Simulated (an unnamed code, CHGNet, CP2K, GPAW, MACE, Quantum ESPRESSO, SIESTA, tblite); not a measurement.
# Quantum ESPRESSO on void in ZrH (64 atoms): settings against a plane-wave reference

How do the settings of Quantum ESPRESSO change the result for void in ZrH (64 atoms)? A plane-wave run serves as the yardstick.

Main program and level: Quantum ESPRESSO 7.5; the method is named at each step.

**1. Starting point**

The cell holds 64 atoms: 32 Zr and 32 H. Cell: a = 9.728 Å, b = 9.728 Å, c = 9.896 Å, α = 90.0°, β = 90.0°, γ = 90.0°. It derives from ZrH (P4_2/mmc (measured, COD)), repeated 3×3×2. P4_2/mmc (COD entry) ZrH (cell 3.243, 3.243, 4.948, 90, 90, 90), 3 x 3 x 2 conventional cells, the 4 Zr, 4 H nearest the centre removed; not relaxed, displaced by a Gaussian of 0.02 Å. Then every atom was moved at random, 0.03 Å r.m.s. a Cartesian component (hydrogen 0.6 of that). Nearest the centre at fractional (0.547, 0.545, 0.519): H55 at 2.75 Å, H41 at 2.82 Å, Zr62 at 3.01 Å, Zr37 at 3.10 Å, H39 at 3.12 Å, H35 at 3.23 Å, Zr43 at 3.41 Å, Zr34 at 3.50 Å.

The yardstick, on the same geometry:

```
method                 : Kohn-Sham DFT, PBE, PAW, plane waves (unnamed code); cutoff 420 eV, Γ point, fermi-dirac smearing of 0.05 eV; PAW set soft_2
r.m.s. force component : 0.3873 eV/Å
longest force          : 1.803 eV/Å
pressure               : -1.421 GPa
SCF cycles             : 10
time                   : 12 s on 4 threads of Arm Neoverse V1, shared host
CPU time               : 42 s
```

**2. PBE, sssp-1.3.0-efficiency, 45/360 Ry**

Method: Kohn-Sham DFT, PBE, SSSP efficiency 1.3.0 pseudopotentials, plane waves.

pw.in

```
&control
  calculation = 'scf'
  pseudo_dir = './pseudo'
  outdir = './tmp'
  disk_io = 'none'
  tprnfor = .true.
  tstress = .true.
/
&system
  ibrav = 0
  nat = 64
  ntyp = 2
  ecutwfc = 45
  ecutrho = 360
  nosym = .true.
  occupations = 'smearing'
  smearing = 'fd'
  degauss = 0.003675
/
&electrons
  conv_thr = 3.2e-07
  electron_maxstep = 100
  mixing_beta = 0.2
  mixing_mode = 'local-TF'
  diagonalization = 'david'
/
ATOMIC_SPECIES
Zr 91.224 Zr.upf
H 1.008 H.upf
CELL_PARAMETERS angstrom
9.72840 0.00000 0.00000
0.00000 9.72840 0.00000
0.00000 0.00000 9.89600
ATOMIC_POSITIONS crystal
Zr 0.00108 0.15860 0.00074
Zr 0.17021 0.00510 0.24977
H 0.99916 0.99909 0.37764
H 0.99966 0.00076 0.12661
Zr 0.99849 0.16690 0.50167
Zr 0.16191 0.00276 0.75132
H 0.99897 0.00077 0.87361
H 0.00169 0.99550 0.63110
Zr 0.00543 0.50204 0.99918
Zr 0.16140 0.33852 0.25361
H 0.00109 0.33703 0.37279
H 0.99639 0.32815 0.12715
Zr 0.99834 0.50059 0.50007
Zr 0.16271 0.33215 0.74604
H 0.00238 0.34140 0.87369
H 0.00126 0.33221 0.62571
Zr 0.00164 0.83671 0.99855
Zr 0.16307 0.66889 0.25249
H 0.99460 0.66690 0.37675
H 0.99960 0.66556 0.12246
Zr 0.99143 0.83527 0.50393
Zr 0.16475 0.66612 0.75356
H 0.00120 0.66982 0.87090
H 0.00069 0.66867 0.62542
Zr 0.33163 0.16848 0.99708
Zr 0.50613 0.00026 0.25051
H 0.33254 0.00051 0.37512
H 0.33317 0.99879 0.12567
Zr 0.33168 0.17229 0.49938
Zr 0.50210 0.00208 0.75020
H 0.33097 0.99883 0.87743
H 0.33578 0.00158 0.62070
Zr 0.33467 0.49461 0.99836
Zr 0.49255 0.32778 0.24226
H 0.33391 0.33420 0.37928
H 0.32968 0.33079 0.11797
Zr 0.49593 0.33726 0.75046
H 0.33088 0.33089 0.87715
H 0.33203 0.33270 0.62229
Zr 0.33379 0.83069 0.00053
H 0.33119 0.66825 0.37219
H 0.33261 0.66855 0.13026
Zr 0.33637 0.82510 0.50069
H 0.33363 0.66020 0.87646
Zr 0.66372 0.16256 0.00141
Zr 0.82256 0.00087 0.25132
H 0.67248 0.99610 0.37873
H 0.66338 0.99943 0.12387
Zr 0.67067 0.16682 0.50126
Zr 0.83192 0.00451 0.75078
H 0.66438 0.99676 0.87343
H 0.67135 0.00058 0.62317
Zr 0.67419 0.49634 0.99720
Zr 0.83497 0.33357 0.25340
H 0.66699 0.33553 0.37326
H 0.65989 0.33040 0.12601
[... 4 atom lines left out ...]
H 0.66415 0.66810 0.12273
Zr 0.66868 0.82994 0.51012
Zr 0.82648 0.67469 0.75467
H 0.67124 0.66921 0.87658
K_POINTS gamma
```

Launch:

```bash
> OMP_NUM_THREADS=1 mpirun -np 2 pw.x -in pw.in > output.txt
```

The program printed:

```text
Program PWSCF
     gamma-point specific algorithms are used
     Parallelization info
     sticks:   dense  smooth     PW     G-vecs:    dense   smooth      PW
     Min        4843    2423    600               364615   128829   16052
     Max        4846    2426    601               364618   128834   16059
     Sum        9689    4849   1201               729233   257663   32111
     bravais-lattice index     =            0
     lattice parameter (alat)  =      18.3840  a.u.
     unit-cell volume          =    6320.3209 (a.u.)^3
     number of atoms/cell      =           64
     number of atomic types    =            2
     number of electrons       =       416.00
     number of Kohn-Sham states=          250
     kinetic-energy cutoff     =      45.0000  Ry
     charge density cutoff     =     360.0000  Ry
     scf convergence threshold =      3.2E-07
     mixing beta               =       0.2000
     number of iterations used =            8  local-TF  mixing
     Exchange-correlation= PBE
                           (   1   4   3   4   0   0   0)
     crystal axes: (cart. coord. in units of alat)
               a(1) = (   1.000000   0.000000   0.000000 )
               a(2) = (   0.000000   1.000000   0.000000 )
               a(3) = (   0.000000   0.000000   1.017228 )
     reciprocal axes: (cart. coord. in units 2 pi/alat)
               b(1) = (  1.000000  0.000000  0.000000 )
               b(2) = (  0.000000  1.000000  0.000000 )
               b(3) = (  0.000000  0.000000  0.983064 )
     PseudoPot. # 1 for Zr:
     Pseudo is Ultrasoft + core correction, Zval = 12.0
     PseudoPot. # 2 for H :
     Pseudo is Ultrasoft, Zval =  1.0
     atomic species   valence    mass     pseudopotential
     Zr               12.00    91.22400     Zr( 1.00)
     H                 1.00     1.00800     H ( 1.00)
     No symmetry found
   Cartesian axes
     number of k points=     1  Fermi-Dirac smearing, width (Ry)=  0.0037
                       cart. coord. in units 2pi/alat
        k(    1) = (   0.0000000   0.0000000   0.0000000), wk =   2.0000000
     Dense  grid:   364617 G-vectors     FFT dimensions: ( 120, 120, 120)
     Smooth grid:   128832 G-vectors     FFT dimensions: (  80,  80,  80)
     Initial potential from superposition of free atoms
     starting charge     415.9309, renormalised to     416.0000
     negative rho (up, down):  1.940E+00 0.000E+00
     Starting wfcs are  448 randomized atomic wfcs
     Self-consistent Calculation
     iteration #  1     ecut=    45.00 Ry     beta= 0.20
     negative rho (up, down):  1.936E+00 0.000E+00
     total energy              =   -3212.44874666 Ry
     estimated scf accuracy    <       7.21384306 Ry
     iteration #  2     ecut=    45.00 Ry     beta= 0.20
     negative rho (up, down):  1.928E+00 0.000E+00
     total energy              =   -3210.83695611 Ry
     estimated scf accuracy    <       5.07343373 Ry
     iteration #  3     ecut=    45.00 Ry     beta= 0.20
     negative rho (up, down):  1.940E+00 0.000E+00
     total energy              =   -3211.42778351 Ry
     estimated scf accuracy    <       0.58227865 Ry
     iteration #  4     ecut=    45.00 Ry     beta= 0.20
     negative rho (up, down):  1.966E+00 0.000E+00
     total energy              =   -3211.37672612 Ry
     estimated scf accuracy    <       0.29327033 Ry
     iteration #  5     ecut=    45.00 Ry     beta= 0.20
     negative rho (up, down):  1.975E+00 0.000E+00
     total energy              =   -3211.36837903 Ry
     estimated scf accuracy    <       0.10303786 Ry
     iteration #  6     ecut=    45.00 Ry     beta= 0.20
[...]
total energy              =   -3211.38119722 Ry
     estimated scf accuracy    <       0.03364896 Ry
[...]
total energy              =   -3211.38220651 Ry
[...]
iteration # 14     ecut=    45.00 Ry     beta= 0.20
[...]
total energy              =   -3211.38221032 Ry
     estimated scf accuracy    <       0.00000500 Ry
     iteration # 15     ecut=    45.00 Ry     beta= 0.20
[...]
total energy              =   -3211.38221103 Ry
     estimated scf accuracy    <       0.00000145 Ry
     iteration # 16     ecut=    45.00 Ry     beta= 0.20
     negative rho (up, down):  1.988E+00 0.000E+00
     End of self-consistent calculation
          k = 0.0000 0.0000 0.0000 ( 16056 PWs)   bands (ev):
   -38.1881 -38.1669 -38.0507 -38.0045 -37.9716 -37.9690 -37.9500 -37.8609
   -37.8469 -37.8373 -37.8196 -37.7922 -37.7808 -37.7764 -37.7622 -37.7385
   -37.7299 -37.7213 -37.7183 -37.7166 -37.7060 -37.6996 -37.6846 -37.6648
   -37.6606 -37.6438 -37.6347 -37.6112 -37.6054 -37.5956 -37.5922 -37.5772
   -16.4941 -16.3464 -16.3375 -16.3078 -16.2773 -16.2721 -16.2530 -16.2466
   -16.2335 -16.2205 -16.1975 -16.1869 -16.1810 -16.1601 -16.1407 -16.1400
[...]
11.9828  12.0294  12.0494  12.0717  12.0961  12.1673  12.1695  12.2847
    12.3872  12.3982  12.4246  12.5100  12.5560  12.6316  12.6458  12.7225
    12.8082  12.8728  12.9344  12.9495  13.0309  13.0801  13.0827  13.1160
    13.1289  13.1418
     the Fermi energy is    11.0817 ev
!    total energy              =   -3211.38221107 Ry
     estimated scf accuracy    <       0.00000026 Ry
     smearing contrib. (-TS)   =      -0.02486311 Ry
     internal energy E=F+TS    =   -3211.35734795 Ry
     The total energy is F=E-TS. E is the sum of the following terms:
     one-electron contribution =   -1084.91670577 Ry
     hartree contribution      =     664.82940638 Ry
     xc contribution           =    -591.48297429 Ry
     ewald contribution        =   -2199.78707427 Ry
     convergence has been achieved in  16 iterations
     negative rho (up, down):  1.988E+00 0.000E+00
     Forces acting on atoms (cartesian axes, Ry/au):
     atom    1 type  1   force =    -0.00735790    0.04557010    0.00007829
     atom    2 type  1   force =    -0.01946184   -0.00513641    0.00834330
     atom    3 type  2   force =    -0.00287809    0.00148424   -0.01018335
     atom    4 type  2   force =    -0.00351624   -0.00640661    0.00830554
     atom    5 type  1   force =    -0.00301324   -0.00656543   -0.00678675
     atom    6 type  1   force =     0.03986890   -0.00759388   -0.00630637
[...]
atom   62 type  1   force =     0.01392231    0.01287613   -0.01317416
     atom   63 type  1   force =     0.00628278   -0.01030088   -0.00253846
     atom   64 type  2   force =    -0.01580565   -0.01121020    0.00474637
     Total force =     0.208646     Total SCF correction =     0.001203
     Computing stress (Cartesian axis) and pressure
     negative rho (up, down):  1.988E+00 0.000E+00
          total   stress  (Ry/bohr**3)                   (kbar)     P=      -15.37
  -0.00017042   0.00000181  -0.00001986          -25.07        0.27       -2.92
   0.00000181  -0.00014647   0.00000320            0.27      -21.55        0.47
  -0.00001986   0.00000320   0.00000343           -2.92        0.47        0.51
     Message from routine punch:
     Nothing written, as per user request (disk_io='none')
```

Hardware: 2 MPI ranks of Arm Neoverse V1, shared host.

Banners, paths, timers and routine set-up lines are dropped from the logs unmarked, and long logs keep their key lines alone; longer cuts are marked.

Against the reference:

```yaml
r_m_s_force_component: 0.3871 eV/Å
r_m_s_difference_of_force_components: 1.258 meV/Å
longest_difference_of_force_vectors: 7.709 meV/Å
force_difference_over_r_m_s_force: 0.3249 %
slope_of_forces_against_the_reference_s: 0.9995
correlation_of_force_components: 1
pressure: -1.537 GPa
pressure_difference: -0.1156 GPa
```

Length of the force difference by element (eV/Å):

| element | atoms | mean | most |
| --- | --- | --- | --- |
| H | 32 | 9.0e-4 | 0.0023 |
| Zr | 32 | 0.0024 | 0.0077 |

The surroundings of H39, which has 3 bonded neighbours where the commonest count for H is 4, nearest first, numbered as they follow in the input and with coordinates relative to it.

| atom | x | y | z | distance (Å) | bonds | Fx | Fy | Fz (eV/Å) |
| --- | --- | --- | --- | --- | --- | --- | --- | --- |
| H39 | 0.00 | 0.00 | 0.00 | 0.00 | 3 | 0.15 | 0.39 | 0.19 |
| Zr29 | 0.00 | -1.56 | -1.22 | 1.98 | 4 | 0.07 | -0.04 | 0.03 |
| Zr37 | 1.59 | 0.04 | 1.27 | 2.04 | 3 | 0.10 | -0.07 | -0.27 |
| Zr14 | -1.65 | -0.01 | 1.22 | 2.05 | 4 | 0.94 | 0.03 | 0.06 |
| H35 | 0.02 | 0.01 | -2.40 | 2.40 | 3 | 0.08 | 0.41 | -0.30 |
| H38 | -0.01 | -0.02 | 2.52 | 2.52 | 4 | -0.06 | 0.09 | -0.32 |
| H16 | -3.22 | 0.00 | 0.03 | 3.22 | 4 | -0.23 | 0.15 | -0.20 |
| H32 | 0.04 | -3.22 | -0.02 | 3.22 | 4 | -0.12 | -0.16 | 0.04 |
| Zr5 | -3.24 | -1.61 | -1.19 | 3.82 | 4 | -0.08 | -0.17 | -0.17 |
| Zr13 | -3.25 | 1.63 | -1.21 | 3.83 | 4 | -0.29 | -0.03 | 0.25 |
| Zr6 | -1.65 | -3.21 | 1.28 | 3.83 | 4 | 1.03 | -0.20 | -0.16 |
| Zr30 | 1.65 | -3.22 | 1.27 | 3.83 | 4 | -0.41 | 0.09 | -0.25 |
| Zr22 | -1.63 | 3.24 | 1.30 | 3.85 | 3 | 0.78 | 0.06 | 0.04 |
| Zr49 | 3.29 | -1.61 | -1.20 | 3.86 | 3 | -0.08 | 0.56 | -0.21 |

Forces lie 0.32 % from the reference's.

**3. PBE, gbrv-1.5, 40/200 Ry**

Method: Kohn-Sham DFT, PBE, GBRV 1.5 ultrasoft pseudopotentials, plane waves.

The pseudopotential files are exchanged too: ./pseudo now holds the set gbrv-pbe-1.5.

pw.in: that of step 2 with these lines changed.

```diff
@@ -12,4 +12,4 @@
   ntyp = 2
-  ecutwfc = 45
-  ecutrho = 360
+  ecutwfc = 40
+  ecutrho = 200
   nosym = .true.
```

The program printed:

```text
[banner, memory and clock lines left out]
Program PWSCF
     gamma-point specific algorithms are used
     bravais-lattice index     =            0
     lattice parameter (alat)  =      18.3840  a.u.
     unit-cell volume          =    6320.3209 (a.u.)^3
     number of atoms/cell      =           64
     number of atomic types    =            2
     number of electrons       =       416.00
     number of Kohn-Sham states=          250
     kinetic-energy cutoff     =      40.0000  Ry
[... lines left out ...]
     scf convergence threshold =      3.2E-07
[... lines left out ...]
     number of k points=     1  Fermi-Dirac smearing, width (Ry)=  0.0037
[... lines left out ...]
     total energy              =   -3212.44905727 Ry
[... lines left out ...]
     total energy              =   -3210.84836454 Ry
[... lines left out ...]
     total energy              =   -3211.42899605 Ry
[... lines left out ...]
     total energy              =   -3211.38286747 Ry
[... lines left out ...]
     total energy              =   -3211.38286762 Ry
[... lines left out ...]
   -37.8471 -37.8374 -37.8200 -37.7924 -37.7811 -37.7767 -37.7623 -37.7388
   -37.7302 -37.7216 -37.7186 -37.7170 -37.7061 -37.6999 -37.6849 -37.6650
[...]
12.3870  12.3981  12.4245  12.5098  12.5558  12.6315  12.6457  12.7224
    12.8081  12.8726  12.9343  12.9493  13.0308  13.0800  13.0827  13.1158
    13.1284  13.1415
     the Fermi energy is    11.0816 ev
!    total energy              =   -3211.38286759 Ry
     estimated scf accuracy    <       0.00000019 Ry
     smearing contrib. (-TS)   =      -0.02486851 Ry
     internal energy E=F+TS    =   -3211.35799908 Ry
     The total energy is F=E-TS. E is the sum of the following terms:
     one-electron contribution =   -1084.91930432 Ry
     hartree contribution      =     664.82523792 Ry
     xc contribution           =    -591.47685840 Ry
     ewald contribution        =   -2199.78707427 Ry
     convergence has been achieved in  17 iterations
     negative rho (up, down):  1.993E+00 0.000E+00
     Forces acting on atoms (cartesian axes, Ry/au):
     atom    1 type  1   force =    -0.00736084    0.04559449    0.00007507
     atom    2 type  1   force =    -0.01942974   -0.00510486    0.00832237
     atom    3 type  2   force =    -0.00287556    0.00148121   -0.01017003
[...]
atom   63 type  1   force =     0.00627092   -0.01031850   -0.00251346
     atom   64 type  2   force =    -0.01573932   -0.01119837    0.00478577
     Total force =     0.208419     Total SCF correction =     0.001161
     Computing stress (Cartesian axis) and pressure
     negative rho (up, down):  1.993E+00 0.000E+00
          total   stress  (Ry/bohr**3)                   (kbar)     P=      -14.84
  -0.00016689   0.00000183  -0.00001988          -24.55        0.27       -2.92
   0.00000183  -0.00014268   0.00000318            0.27      -20.99        0.47
  -0.00001988   0.00000318   0.00000701           -2.92        0.47        1.03
     Message from routine punch:
     Nothing written, as per user request (disk_io='none')
```

Against the reference:

```
r.m.s. force component                  : 0.3867 eV/Å
r.m.s. difference of force components   : 1.605 meV/Å
longest difference of force vectors     : 9.495 meV/Å
force difference over r.m.s. force      : 0.4145 %
slope of forces against the reference's : 0.9984
correlation of force components         : 1
pressure                                : -1.484 GPa
pressure difference                     : -0.0623 GPa
```

Against the first run (0.32 %), the force difference from the reference is 0.41 %.

[end of part 1 of 2]

[Also dropped from logs without a mark: logging warnings of Python, and SIESTA's first energy breakdown and zero terms.]

[Logs are printed without paths, hosts, clocks, repeated set-up lines and the standing remarks that a program may print on its own settings, such as how far it seeks lower states.]

[Hosts, paths, dates, database ids (printed as entryN), source tags and the programs' standing remarks are cut or masked in the printed files.]
